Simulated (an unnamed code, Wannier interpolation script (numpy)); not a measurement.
# ZrIr: Hall response under strain, part 2 of 2

How sensitive is the Hall response of ZrIr to the lattice?

unnamed code; LDA, plane waves, spinors with spin–orbit coupling; Wannier interpolation.

So far. Step 7 (Interpolation on dense meshes): On the meshes from coarse to fine the spin Hall component z:xy at 300 K reads 576, 587 and 589 (hbar/e) S/cm. The last step changes it by under 1 %, so at the Fermi energy the sum has settled for this model. Step 8 (SCF on spinors, the unnamed code): The run, held to time reversal, converged; its Fermi energy lies at 18.80 eV on this program's zero.

## 9. Wannier functions

Level of this step: LDA plane-wave DFT on spinors with spin-orbit coupling, PAW potentials; Wannier functions (unnamed code).

The Wannier step is made anew for this run.

Trial orbitals: Zr 5s, Zr 5p, Zr 4d, Ir 6s, Ir 6p and Ir 5d (36 spinor functions). The windows are counted from the Fermi energy of the run before: outer to 35.9 eV above it, frozen to 3.0 eV.

File input.yaml:

```yaml
crystal:
  lattice:
    - [3.25356668, 0.0, 0.0]
    - [0.0, 3.25356668, 0.0]
    - [0.0, 0.0, 3.45072]
  atoms:
    - { symbol: Zr, position: [0.5, 0.5, 0.5] }
    - { symbol: Ir, position: [0.0, 0.0, 0.0] }
kpoints:
  mp_grid: { grid: [7, 7, 6] }
scf:
  occupations: { method: fermi_dirac, width: 0.05 }
  n_extra_bands: 25
  max_iter: 120
hamiltonian:
  xc: lda
magnetization:
  noncollinear: true
  spin_orbit: true
checkpoint:
  read: ck
output:
  wannier:
    kmesh: [4, 4, 4]
    projections:
      - { species: Zr, l: s, shell: 5 }
      - { species: Zr, l: p, shell: 5 }
      - { species: Zr, l: d, shell: 4 }
      - { species: Ir, l: s, shell: 6 }
      - { species: Ir, l: p, shell: 6 }
      - { species: Ir, l: d, shell: 5 }
    seedname: w
    disentanglement: { window: [10.46, 54.67], frozen_window: [10.46, 21.8] }
```

Command:

```bash
dft run input.yaml --threads 2 --pin off --max-ram 5120MiB --backend cpu --events-out ev --progress --plain --runs-dir out
```

Numbers of over 12 decimals in the logs are rounded to 6 here.

The program printed:

```text
[...]
Crystal: 2 atoms, lattice volume = 36.528 Å³
Basis set: ecut = 420 eV, 723 PW (Γ)
Bands: 54, of which v1, the nominal top of the filled ones, is band 29 counted from 1 (28 counted from 0)
Symmetry: 16 space group operations + 16 with time reversal
[...]
k-points: 40 of 294
Projection manifold: j_resolved (fully-relativistic pseudo-atomic orbitals)
[...]
k-point 0: bands = [... 25 lower, 16.2243, 16.8484, 16.8484, 19.7163, 19.7163, 20.3998, 20.3998, 22.9328, ... 21 higher]
  k-point 1: bands = [... 25 lower, 16.2747, 16.9378, 16.9378, 19.1777, 19.1777, 20.3251, 20.3251, 21.5633, ... 21 higher]
  k-point 2: bands = [... 25 lower, 16.4162, 17.1684, 17.1684, 18.0404, 18.0404, 19.2076, 19.2076, 20.1242, ... 21 higher]
  k-point 39: bands = [... 25 lower, 16.3395, 16.5573, 16.5573, 17.9641, 17.9641, 18.5368, 18.5368, 22.1637, ... 21 higher]
[key lines of the parts left out:]
SCF converged after 3 iterations
Magnetization: |M| = 0.0000 μB,  M = (+0.0000, +0.0000, +0.0000) μB
Free energy (F): -15773.738737 eV
Fermi energy:    18.802067 eV
```

Wall time 78 s (2 threads of Arm Neoverse N1, shared host); peak memory 0.71 GiB.

The run warns that some states missed the solver's threshold; the test on the path below shows whether that reached the model.

The run wrote the overlaps, projections and energies for the next step.

## 10. Interpolation on dense meshes

The script again builds its own model from the overlaps and sums it.

File berry.in:

```
seed = w
model = projections
fermi_energy = 18.80202
temperature = 300
threads = 2
electrons = 13
meshes = 16 16 16  36 36 36  56 56 56
reduce_mesh = true
outer_window = 10.46 54.20
frozen_window = 10.46 21.80
subspace_iterations = 15
spread_steps = 150
start = atomic
broadening = 0.2
bands_file = bands.tsv
path = 0 0 0  0 0.5 0  0.5 0.5 0  0 0 0  0 0 0.5  0 0.5 0.5
check_window = 1.5
```

Command:

```bash
python berry.py berry.in
```

The program printed:

```text
Wannier interpolation of Berry-phase quantities

 bands 90, functions 36, k-points 64 (4 4 4), neighbours 6
 states in the outer window: 62 to 72; frozen: 16 to 22
 subspace: Omega_I = 34.3924 A^2 after 15 iterations; least singular value of the projections 5.83e-02; spread descent 130 steps; share on the trial orbitals 0.9855
 total spread 41.3236 A^2
   n      centre (A)                     spread (A^2)
   1    0.7447    1.6268    1.7254     1.3286
   2    2.5091    1.6266    1.7254     1.3287
   3    1.6268    1.6268    2.6504     1.3119
   4    1.6268    1.6268    0.8003     1.3119
   5    2.5090    1.6268    1.7254     1.3287
   6    0.7445    1.6268    1.7254     1.3286
[...]
sums are averaged over 32 operations of the point group (16 with time reversal)
 Fermi level of the model for 13 electrons at 300 K: 18.7077 eV (-94 meV from the typed one)

 bands on the path within 1.5 eV of the Fermi level: miss against the run's own, r.m.s. 38.9 meV, largest 206 meV (854 levels)
 model ready after 31 s

 anomalous Hall conductivity at the Fermi level (S/cm)
   mesh            T = 0: yz          zx          xy    |  T: yz          zx          xy       seconds   points summed
   16   16   16          0.0         0.0         0.0  |         0.0         0.0         0.0      11.8      4096
   36   36   36          0.0         0.0         0.0  |         0.0         0.0         0.0      13.9      4800
   56   56   56          0.0         0.0         0.0  |         0.0         0.0         0.0      52.5     18432
 mesh 16 16 16: spin Hall z:xy x:yz y:zx     798.6     594.7     682.5; orbital    2042.8    2357.7    2390.0; Nernst   0.000   0.000   0.000
 mesh 36 36 36: spin Hall z:xy x:yz y:zx     841.5     606.8     703.6; orbital    2024.6    2373.6    2374.2; Nernst   0.000   0.000   0.000
 mesh 56 56 56: spin Hall z:xy x:yz y:zx     833.5     603.5     698.1; orbital    2008.1    2380.6    2405.0; Nernst   0.000   0.000   0.000
 largest part removed by the averaging on the shifted mesh 16 16 16 (noise of model and mesh): ahc 3, shc 64, ohc 255

 at the Fermi level, T = 300 K: states below 13.003, density of states 2.049 /eV a cell
[...]
plasma energies xx yy zz (eV):    6.037    6.037    6.775
[...]
spin Hall conductivity ((hbar/e) S/cm); rows current, columns field
   x         0.0        0.0        0.0
             0.0        0.0      603.5
             0.0     -698.1        0.0
   y         0.0        0.0     -603.5
             0.0        0.0        0.0
           698.1        0.0        0.0
   z         0.0      833.5        0.0
          -833.5        0.0        0.0
             0.0        0.0        0.0
 orbital (atom-centred) Hall conductivity ((hbar/e) S/cm); rows current, columns field
   x         0.0        0.0        0.0
             0.0        0.0     2380.6
             0.0    -2405.0        0.0
   y         0.0        0.0    -2380.6
             0.0        0.0        0.0
          2405.0        0.0        0.0
   z         0.0     2008.1        0.0
         -2008.1        0.0        0.0
             0.0        0.0        0.0
[...]
done after 109 s
```

It took 1.8 min on 2 threads; peak memory 0.45 GiB.

Counting electrons on the dense mesh moves the Fermi energy by -94 meV from the typed one; the mesh and smearing of the self-consistent run and the miss of the model all enter. All sums of the script use the moved value.

The model follows the run's bands within 1.5 eV of the Fermi energy to 39 meV r.m.s. and 206 meV at worst, inside the 50 and 400 meV that were set as limits.

On the meshes from coarse to fine the spin Hall component z:xy at 300 K reads 799, 842 and 834 (hbar/e) S/cm. The last step changes it by under 1 %, so at the Fermi energy the sum has settled for this model.

## 11. Trends

```csv
run,spin Hall conductivity ((hbar/e) S/cm),"miss along the path near the Fermi energy, r.m.s. (eV)",core-minutes
unstrained,601,0.0190,4.7
volume strain -0.060,589,0.0225,4.7
axial strain +0.040,834,0.0389,7.1
```

The runs together, line z:xy. Table of spin Hall conductivity, z:xy by shift of the Fermi energy, zero at the neutral filling; values in (hbar/e) S/cm:

```csv
shift of the Fermi energy (eV),unstrained,volume strain -0.060,axial strain +0.040
-1.50,329,311,318
-1.35,313,307,282
-1.20,311,319,269
-1.05,330,361,279
-0.95,362,419,327
-0.80,476,596,426
-0.65,785,1036,546
-0.50,1238,1244,704
-0.35,985,939,962
-0.20,767,747,1088
-0.05,628,613,869
0.00,601,589,834
0.05,580,570,794
0.20,550,547,762
0.35,534,544,711
0.50,512,534,643
0.65,456,515,519
0.80,378,462,464
0.95,455,416,438
1.05,575,455,484
1.20,835,649,675
1.35,820,829,786
1.50,439,669,842
```

The three components z:xy, x:yz and y:zx, in (ħ/e) S/cm:

```csv
run,z:xy,x:yz,y:zx
unstrained,601,601,601
volume strain -0.060,589,589,589
axial strain +0.040,834,604,698
```

## 12. Summary of results

- spin Hall conductivity z:xy, unstrained: 601 (hbar/e) S/cm
- spin Hall conductivity z:xy, volume strain -0.060: 589 (hbar/e) S/cm
- spin Hall conductivity z:xy, axial strain +0.040: 834 (hbar/e) S/cm

What this shows: The component that moves most, z:xy, spans 589 to 834 (ħ/e) S/cm over the 3 runs whose values stand. Atoms moved with the cell and were not relaxed. The key l_leaves_out is set in some of the runs alone, so the orbital Hall values in their logs rest on different operators. Axial strain changes the main axis by the stated share at fixed volume. Only the intrinsic part is computed; wherever there are carriers, scattering adds side-jump and skew parts of either sign.

[Logs and program files are shortened in this print: banners, set-up blocks, solver, clock and traceback lines can be left out without a mark of their own.]

[Logs are printed without paths, hosts, clocks, repeated set-up lines and the standing remarks that a program may print on its own settings, such as how far it seeks lower states.]

[Hosts, paths, dates, database ids (printed as entryN), source tags and the programs' standing remarks are cut or masked in the printed files.]

[Where a cell is said to come from a database of computed structures, the database is the Materials Project.]

[Lattice constants of own cells that a recipe calls measured were typed without a cited source.]
